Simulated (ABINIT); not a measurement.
**Beyond one shot: GaAs (F-43m)**

Aim: iterate the self-energy on GaAs (F-43m) and follow the gap from cycle to cycle.

Method: PBE and many-body steps on it, plane waves, in ABINIT 10.8.3.

**The experiments to reproduce.**

- Gap 1.51 eV: band-edge emission energy from PL (direct gap at Gamma); photoluminescence, 633 nm excitation; 77 K; bulk crystal (MBE GaAs matrix around a thin InAs wetting layer on semi-insulating GaAs (100)) (“Photoluminescence of InAs/GaAs quantum dots under direct two-photon excitation”, 2020, pmc:7331710).

- Gap 1.418 ± 0.005 eV: direct gap E0 at Gamma from PR; modulated photoreflectance, low-field lineshape fit; 300 K; bulk crystal (semi-insulating GaAs(001) reference substrate) (“Evidence of valence band perturbations in GaAsN/GaAs(001): A combined variable-angle spectroscopic ellipsometry and modulated photoreflectance investigation”, 2008, arxiv:0805.2212).

- Gap 1.412 ± 0.01 eV: direct gap E0 at Gamma from ellipsometry; variable-angle spectroscopic ellipsometry, parametric critical-point fit; 300 K; bulk crystal (semi-insulating GaAs(001) reference substrate with native oxide) (“Evidence of valence band perturbations in GaAsN/GaAs(001): A combined variable-angle spectroscopic ellipsometry and modulated photoreflectance investigation”, 2008, arxiv:0805.2212).

- Gap 1.42 eV: fundamental direct gap E0 at Gamma, seen as sharp points in Psi and Delta; spectroscopic ellipsometry; 300 K; bulk crystal (semi-insulating GaAs (100) substrate) (“Ellipsometric study of the Electronic Structure of GaMnAs and LT-GaAs”, 2004, arxiv:cond-mat/0404304).

## 1. Set-up

Symmetry: F-43m, No. 216, cubic system. The conventional cell has a = 5.654 Å, b = 5.654 Å, c = 5.654 Å, α = 90.00°, β = 90.00°, γ = 90.00°. Nearest to Ga lie 4 As at 2.45 Å. As has 4 Ga at 2.45 Å nearest. Farther neighbours are not listed.

The cell and positions come from the Crystallography Open Database and are kept as given unless a step says otherwise.

## 2. Empty states on the mesh, 4×4×4 mesh, 60 bands

This step: ABINIT 10.8.3; DFT, PBE, plane waves, norm-conserving pseudopotentials.

The sums over transitions need many empty states on a uniform mesh; this step solves for them.

run.abi reads:

```
acell 3*1.0 Angstrom
rprim 
  0.000000000000 2.826850000000 2.826850000000
  2.826850000000 0.000000000000 2.826850000000
  2.826850000000 2.826850000000 0.000000000000
ntypat 2
znucl 31 33
natom 2
typat 1 2
xred 
  0.000000000000 0.000000000000 0.000000000000
  0.250000000000 0.250000000000 0.250000000000
pp_dirpath "pseudos"
pseudos "Ga.upf, As.upf"
ecut 45
ngkpt 4 4 4
nshiftk 1
shiftk 0 0 0
kptopt 1
chksymbreak 0
iscf -2
irdden 1
istwfk *1
nband 60
nbdbuf 4
tolwfr 1e-09
nstep 60
prtvol 0
indata_prefix "in"
outdata_prefix "out"
tmpdata_prefix "tmp"
```

Run with:

```sh
OMP_NUM_THREADS=1 mpirun -n 4 abinit run.abi > log
```

Numbers of over 12 decimals in the logs are rounded to 6 here.

The log of the run:

```text
.Version 10.8.3 of ABINIT. v10.8.2 released Aug 2026.

 Symmetries : space group F-4 3 m (#216); Bravais cF (face-center cubic)
[... echo of the input left out ...]
== DATASET  1 ==================================================================
-   mpi_nproc: 4, omp_nthreads: 1 (-1 if OMP is not activated)

--- !DatasetInfo
iteration_state: {dtset: 1, }
dimensions: {natom: 2, nkpt: 8, mband: 60, nsppol: 1, nspinor: 1, nspden: 1, mpw: 4477, }
cutoff_energies: {ecut:  45.0, pawecutdg:  -1.0, }
[...]
1.19776    1.19776    1.23512    1.23512    1.49723    1.66598    1.66598    1.66598
   1.67552    1.69905    1.69905    1.70085    1.70085    1.70085    1.70364    1.70364
   1.70364    1.73489    1.73489    1.73489
 prteigrs : prtvol=0 or 1, do not print more k-points.

== END DATASET(S) ==============================================================
================================================================================

 -outvars: echo values of variables after computation  --------
            nband          60
             nkpt           8
          spgroup         216
 [... the other variables as echoed above ...]

 Calculation completed.
```

It took 13 s on 4 MPI ranks of Arm Neoverse V2, shared host; peak memory 0.3 GiB; 52 s of CPU time.

Numbers from this step:

| Property | Result |
| --- | --- |
| gap | 0.5078 eV |
| k of the valence top | 0, 0, 0 |
| k of the conduction bottom | 0, 0, 0 |
| least direct gap | 0.5078 eV |
| k points computed | 8 |
| lowest point of the top converged band, above the valence top | 39.62 eV |

On this mesh the gap is 0.508 eV.

The density comes from a self-consistent run that is not shown.

## 3. Screening, 4×4×4 mesh, 56 bands, screening to 108.8 eV

The RPA dielectric matrix is built and inverted for each q.

This step: RPA screening on PBE, plane waves, norm-conserving pseudopotentials.

Edit run.abi of step 2 so:

```diff
@@ -20,10 +20,11 @@
 chksymbreak 0
-iscf -2
-irdden 1
 istwfk *1
-nband 60
-nbdbuf 4
-tolwfr 1e-09
-nstep 60
-prtvol 0
+occopt 1
+irdwfk 1
+optdriver 3
+nband 56
+ecuteps 4
+inclvkb 2
+awtr 1
+symchi 1
 indata_prefix "in"
```

The log of the run:

```text
.Version 10.8.3 of ABINIT. v10.8.2 released Aug 2026.

 Symmetries : space group F-4 3 m (#216); Bravais cF (face-center cubic)
[... echo of the input left out ...]
== DATASET  1 ==================================================================
-   mpi_nproc: 4, omp_nthreads: 1 (-1 if OMP is not activated)

--- !DatasetInfo
iteration_state: {dtset: 1, }
dimensions: {natom: 2, nkpt: 8, mband: 56, nsppol: 1, nspinor: 1, nspden: 1, mpw: 4477, }
cutoff_energies: {ecut:  45.0, pawecutdg:  -1.0, }
electrons: {nelect:   4.40000000E+01, charge:   0.00000000E+00, occopt:   1.00000000E+00, tsmear:   1.00000000E-02, }

 SCREENING: Calculation of the susceptibility and dielectric matrices

 Based on a program developped by R.W. Godby, V. Olevano, G. Onida, and L. Reining.
 Incorporated in ABINIT by V. Olevano, G.-M. Rignanese, and M. Torrent.
.Using double precision arithmetic ; gwpc =  8

[... cell and pseudopotentials left out ...]
--------------------------------------------------------------------------------

 ==== K-mesh for the wavefunctions ====
 Number of points in the irreducible wedge :     8
[... list of points left out ...]
 Together with 24 symmetry operations and time-reversal symmetry
 yields    64 points in the full Brillouin Zone.

 ==== Q-mesh for the screening function ====
 Number of points in the irreducible wedge :     8
[... list of points left out ...]
 Together with 24 symmetry operations and time-reversal symmetry
 yields    64 points in the full Brillouin Zone.

 setmesh: FFT mesh size selected  =    30x   30x   30
          total number of points  =        27000

 vcoul_init : cutoff-mode = AUXILIARY_FUNCTION
 q-points for optical limit:   1
     1)      0.000010    0.000020    0.000030

- screening: taking advantage of time-reversal symmetry
- Maximum band index for partially occupied states nbvw = 22
- Remaining bands to be divided among processors   nbcw = 34
- Number of bands treated by each node ~8

 Number of electrons calculated from density =   44.0000; Expected =   44.0000
 average of density, n =  0.144317
 r_s =    1.1827
 omega_plasma =   36.6450 [eV]

 calculating chi0 at frequencies [eV] :
  1    0.000000E+00    0.000000E+00
  2    0.000000E+00    3.664498E+01

--------------------------------------------------------------------------------
  q-point number  1        q = ( 0.000000, 0.000000, 0.000000) [r.l.u.]
--------------------------------------------------------------------------------
[... chi0 elements left out ...]
 For q-point:  0.000010 0.000020 0.000030
  dielectric constant = 139.7747
  dielectric constant without local fields = 149.5337

  Average fulfillment of the sum rule on Im[epsilon] for q-point    1 :     20.42  [%]
[... wings left out ...]
  q-point number  2        q = ( 0.250000, 0.000000, 0.000000) [r.l.u.]
--------------------------------------------------------------------------------
[... chi0 elements left out ...]
  Average fulfillment of the sum rule on Im[epsilon] for q-point    2 :     25.49  [%]

 [... 6 further q-points ...]
```

It took 16 s on 4 MPI ranks; peak memory 0.81 GiB.

Numbers from this step:

```
ε∞ with local fields, on this mesh, along the program's q direction : 139.8
the same without local fields                                       : 149.5
plasma frequency                                                    : 36.65 eV
plane waves in the screening matrix                                 : 113
```

Local fields lower ε∞ by 7 %. The value itself is an artefact of the mesh, where one narrow direct gap carries too much weight.

## 4. G0W0

The self-energy is evaluated for the states that the input lists, and the levels follow from it, in one-shot runs by the linearised quasiparticle equation.

This step: G0W0 on PBE, plane waves, norm-conserving pseudopotentials.

Edit run.abi of step 3 so:

```diff
@@ -23,8 +23,15 @@
 irdwfk 1
-optdriver 3
+optdriver 4
 nband 56
+gwcalctyp 0
+ecutsigx 45
+symsigma 1
+nkptgw 1
+kptgw 
+  0.0000000000 0.0000000000 0.0000000000
+bdgw 
+  20 26
 ecuteps 4
-inclvkb 2
-awtr 1
-symchi 1
+irdscr 1
+ppmodel 1
 indata_prefix "in"
```

The log of the run:

```text
.Version 10.8.3 of ABINIT. v10.8.2 released Aug 2026.

 Symmetries : space group F-4 3 m (#216); Bravais cF (face-center cubic)
[... echo of the input left out ...]
== DATASET  1 ==================================================================
-   mpi_nproc: 4, omp_nthreads: 1 (-1 if OMP is not activated)

--- !DatasetInfo
iteration_state: {dtset: 1, }
dimensions: {natom: 2, nkpt: 8, mband: 56, nsppol: 1, nspinor: 1, nspden: 1, mpw: 4477, }
cutoff_energies: {ecut:  45.0, pawecutdg:  -1.0, }
electrons: {nelect:   4.40000000E+01, charge:   0.00000000E+00, occopt:   1.00000000E+00, tsmear:   1.00000000E-02, }

 SIGMA: Calculation of the GW corrections

 Based on a program developped by R.W. Godby, V. Olevano, G. Onida, and L. Reining.
 Incorporated in ABINIT by V. Olevano, G.-M. Rignanese, and M. Torrent.
.Using double precision arithmetic ; gwpc =  8

[... cell and pseudopotentials left out ...]
--------------------------------------------------------------------------------

 ==== K-mesh for the wavefunctions ====
 Number of points in the irreducible wedge :     8
[... list of points left out ...]
 Together with 24 symmetry operations and time-reversal symmetry
 yields    64 points in the full Brillouin Zone.

 ==== Q-mesh for screening function ====
 Number of points in the irreducible wedge :     8
[... list of points left out ...]
 Together with 24 symmetry operations and time-reversal symmetry
 yields    64 points in the full Brillouin Zone.

 vcoul_init : cutoff-mode = AUXILIARY_FUNCTION
 q-points for optical limit:   1
     1)      0.000010    0.000020    0.000030
 setmesh: FFT mesh size selected  =    45x   45x   45
          total number of points  =        91125

 Number of electrons calculated from density =   44.0000; Expected =   44.0000
 average of density, n =  0.144317
 r_s =    1.1827
 omega_plasma =   36.6450 [eV]

 === KS Band Gaps ===
  >>>> For spin  1
   Minimum direct gap =   0.5078 [eV], located at k-point      :   0.0000  0.0000  0.0000
   Fundamental gap    =   0.5078 [eV], Top of valence bands at :   0.0000  0.0000  0.0000
                                       Bottom of conduction at :   0.0000  0.0000  0.0000
 SIGMA fundamental parameters:
 PLASMON POLE MODEL  1
 number of plane-waves for SigmaX                 4477
 number of plane-waves for SigmaC and W            113
 number of plane-waves for wavefunctions          4477
 number of bands                                    56
 number of independent spin polarizations            1
 number of spinorial components                      1
 number of k-points in IBZ                           8
 number of q-points in IBZ                           8
 number of symmetry operations                      24
 number of k-points in BZ                           64
 number of q-points in BZ                           64
 number of frequencies for dSigma/dE                 9
 frequency step for dSigma/dE [eV]                0.25
 number of omega for Sigma on real axis              0
 max omega for Sigma on real axis  [eV]           0.00
 zcut for avoiding poles [eV]                     0.10

 EPSILON^-1 parameters (SCR file):
 dimension of the eps^-1 matrix on file            113
 dimension of the eps^-1 matrix used               113
 number of plane-waves for wavefunctions          4477
 number of bands                                    56
 number of q-points in IBZ                           8
 number of frequencies                               2
 number of real frequencies                          1
 number of imag frequencies                          1

 matrix elements of self-energy operator (all in [eV])

 Perturbative Calculation

--- !SelfEnergy_ee
iteration_state: {dtset: 1, }
kpoint     : [   0.000,    0.000,    0.000, ]
spin       : 1
KS_gap     :    0.508
QP_gap     :    1.171
Delta_QP_KS:    0.663
data: !SigmaeeData |
     Band     E0 <VxcDFT>   SigX SigC(E0)      Z dSigC/dE  Sig(E)    E-E0       E
       20   5.666 -14.357 -16.013   1.659   0.797  -0.254 -14.355   0.002   5.668
       21   5.666 -14.357 -16.013   1.659   0.797  -0.254 -14.355   0.002   5.668
       22   5.666 -14.357 -16.013   1.659   0.797  -0.254 -14.355   0.002   5.668
       23   6.174 -14.700 -10.607  -3.263   0.802  -0.247 -14.035   0.665   6.839
       24   9.403 -11.528  -7.015  -3.894   0.799  -0.251 -11.033   0.494   9.898
       25   9.403 -11.528  -7.015  -3.894   0.799  -0.251 -11.033   0.494   9.898
       26   9.403 -11.528  -7.015  -3.894   0.799  -0.251 -11.033   0.494   9.898

== END DATASET(S) ==============================================================
================================================================================

 -outvars: echo values of variables after computation  --------
           etotal      0.0000000000E+00
            nband          56
             nkpt           8
          spgroup         216
 [... the other variables as echoed above ...]

 Calculation completed.
```

It took 3.6 s on 4 MPI ranks; peak memory 0.66 GiB.

This step gave:

```
G0W0 gap on the points computed              : 1.171 eV
starting gap on the mesh                     : 0.5078 eV
k of the valence top                         : 0, 0, 0
k of the conduction bottom                   : 0, 0, 0
Z at the valence top                         : 0.797
Z at the conduction bottom                   : 0.802
least direct G0W0 gap on the computed points : 1.171 eV
```

The gap on the mesh goes from 0.51 eV to 1.17 eV, a correction of +0.66 eV.

## 5. QSGW, cycle 1

This step: QSGW on PBE, plane waves, norm-conserving pseudopotentials.

Edit run.abi of step 4 so:

```diff
@@ -25,10 +25,24 @@
 nband 56
-gwcalctyp 0
+gwcalctyp 28
 ecutsigx 45
-symsigma 1
-nkptgw 1
+symsigma 0
+nkptgw 8
 kptgw 
   0.0000000000 0.0000000000 0.0000000000
+  0.2500000000 0.0000000000 0.0000000000
+  0.5000000000 0.0000000000 0.0000000000
+  0.2500000000 0.2500000000 0.0000000000
+  0.5000000000 0.2500000000 0.0000000000
+  -0.2500000000 0.2500000000 0.0000000000
+  0.5000000000 0.5000000000 0.0000000000
+  -0.2500000000 0.5000000000 0.2500000000
 bdgw 
-  20 26
+  20 32
+  20 32
+  20 32
+  20 32
+  20 32
+  20 32
+  20 32
+  20 32
 ecuteps 4
@@ -36,2 +50,3 @@
 ppmodel 1
+rhoqpmix 0.3
 indata_prefix "in"
```

The log of the run:

```text
.Version 10.8.3 of ABINIT. v10.8.2 released Aug 2026.

 Symmetries : space group F-4 3 m (#216); Bravais cF (face-center cubic)
[... echo of the input left out ...]
== DATASET  1 ==================================================================
-   mpi_nproc: 4, omp_nthreads: 1 (-1 if OMP is not activated)

--- !DatasetInfo
iteration_state: {dtset: 1, }
dimensions: {natom: 2, nkpt: 8, mband: 56, nsppol: 1, nspinor: 1, nspden: 1, mpw: 4477, }
cutoff_energies: {ecut:  45.0, pawecutdg:  -1.0, }
electrons: {nelect:   4.40000000E+01, charge:   0.00000000E+00, occopt:   1.00000000E+00, tsmear:   1.00000000E-02, }

 SIGMA: Calculation of the GW corrections

 Based on a program developped by R.W. Godby, V. Olevano, G. Onida, and L. Reining.
 Incorporated in ABINIT by V. Olevano, G.-M. Rignanese, and M. Torrent.
.Using double precision arithmetic ; gwpc =  8

[... cell and pseudopotentials left out ...]
--------------------------------------------------------------------------------

 ==== K-mesh for the wavefunctions ====
 Number of points in the irreducible wedge :     8
[... list of points left out ...]
 Together with 24 symmetry operations and time-reversal symmetry
 yields    64 points in the full Brillouin Zone.

 ==== Q-mesh for screening function ====
 Number of points in the irreducible wedge :     8
[... list of points left out ...]
 Together with 24 symmetry operations and time-reversal symmetry
 yields    64 points in the full Brillouin Zone.

 vcoul_init : cutoff-mode = AUXILIARY_FUNCTION
 q-points for optical limit:   1
     1)      0.000010    0.000020    0.000030
 setmesh: FFT mesh size selected  =    45x   45x   45
          total number of points  =        91125

 Number of electrons calculated from density =   44.0000; Expected =   44.0000
[...]
spin       : 1
KS_gap     :    4.146
QP_gap     :    4.591
Delta_QP_KS:    0.446
data: !SigmaeeData |
     Band     E_DFT   <VxcDFT>   E(N-1)  <Hhartree>   SigX  SigC[E(N-1)]    Z     dSigC/dE  Sig[E(N)]  DeltaE  E(N)_pert E(N)_diago
[...]
--- !SelfEnergy_ee
iteration_state: {dtset: 1, }
kpoint     : [  -0.250,    0.500,    0.250, ]
spin       : 1
KS_gap     :    7.962
QP_gap     :    9.356
Delta_QP_KS:    1.394
data: !SigmaeeData |
     Band     E_DFT   <VxcDFT>   E(N-1)  <Hhartree>   SigX  SigC[E(N-1)]    Z     dSigC/dE  Sig[E(N)]  DeltaE  E(N)_pert E(N)_diago
[...]
31    22.504    -9.299    22.504    31.802    -3.168    -6.022     1.000     0.000    -9.190     0.109    22.613    22.639
       32    23.433    -9.872    23.433    33.306    -3.645    -6.223     1.000     0.000    -9.868     0.005    23.438    23.462

 New Fermi energy :        2.323357E-01 Ha ,    6.322176E+00 eV

 === QP Band Gaps ===
  >>>> For spin  1
   Minimum direct gap =   1.3129 [eV], located at k-point      :   0.0000  0.0000  0.0000
   Fundamental gap    =   1.3129 [eV], Top of valence bands at :   0.0000  0.0000  0.0000
                                       Bottom of conduction at :   0.0000  0.0000  0.0000

 writing QP data on file : out_QPS

 Convergence of QP corrections
 >>>>> For spin  1 <<<<<
.  kptgw no:  1; Maximum DeltaE = (   0.000   0.000) for band index:  4
.  kptgw no:  2; Maximum DeltaE = (   0.002  -0.000) for band index:  7
.  kptgw no:  3; Maximum DeltaE = (   0.660  -0.001) for band index: 11
[...]
.  kptgw no:  7; Maximum DeltaE = (  -0.380  -0.001) for band index:  7
.  kptgw no:  8; Maximum DeltaE = (  -0.336  -0.000) for band index:  9

== END DATASET(S) ==============================================================
================================================================================

 -outvars: echo values of variables after computation  --------
           etotal      0.0000000000E+00
            nband          56
             nkpt           8
          spgroup         216
 [... the other variables as echoed above ...]

 Calculation completed.
```

Run time: 85 s. Hardware: 4 MPI ranks; peak memory 1.4 GiB.

Numbers from this step:

| Item | Value |
| --- | --- |
| quasiparticle gap on the mesh | 1.313 eV |
| gap of the density functional on the mesh | 0.5078 eV |
| k of the valence top | 0, 0, 0 |
| k of the conduction bottom | 0, 0, 0 |
| Z at the valence top | 1 |
| Z at the conduction bottom | 1 |
| least direct quasiparticle gap on the computed points | 1.313 eV |

Against G0W0 in ABINIT (4×4×4 mesh, 56 bands, screening to 108.8 eV, Godby-Needs plasmon pole), the gap moves by +0.142 eV.

(Part 1 of 3 ends here.)

[Paths, hosts, dates, memory and timing lines, banners, echoed tables and standing remarks are left out of the program output.]

[Logs are printed without paths, hosts, clocks, repeated set-up lines and the standing remarks that a program may print on its own settings, such as how far it seeks lower states.]

[Runs of the session that timed out or met a known fault of the program may be left out.]

[Hosts, paths, dates, database ids (printed as entryN), source tags and the programs' standing remarks are cut or masked in the printed files.]

[G0W0 gaps are taken among the corrected bands and points alone; a level outside them can change the order at an edge.]

[Where the unnamed code stands beside ABINIT at settings called matched, ABINIT's density can come from a denser mesh and the files from another edition; pairs whose starting gaps differed by over 0.03 eV were left out, so agreement reads better than it is.]
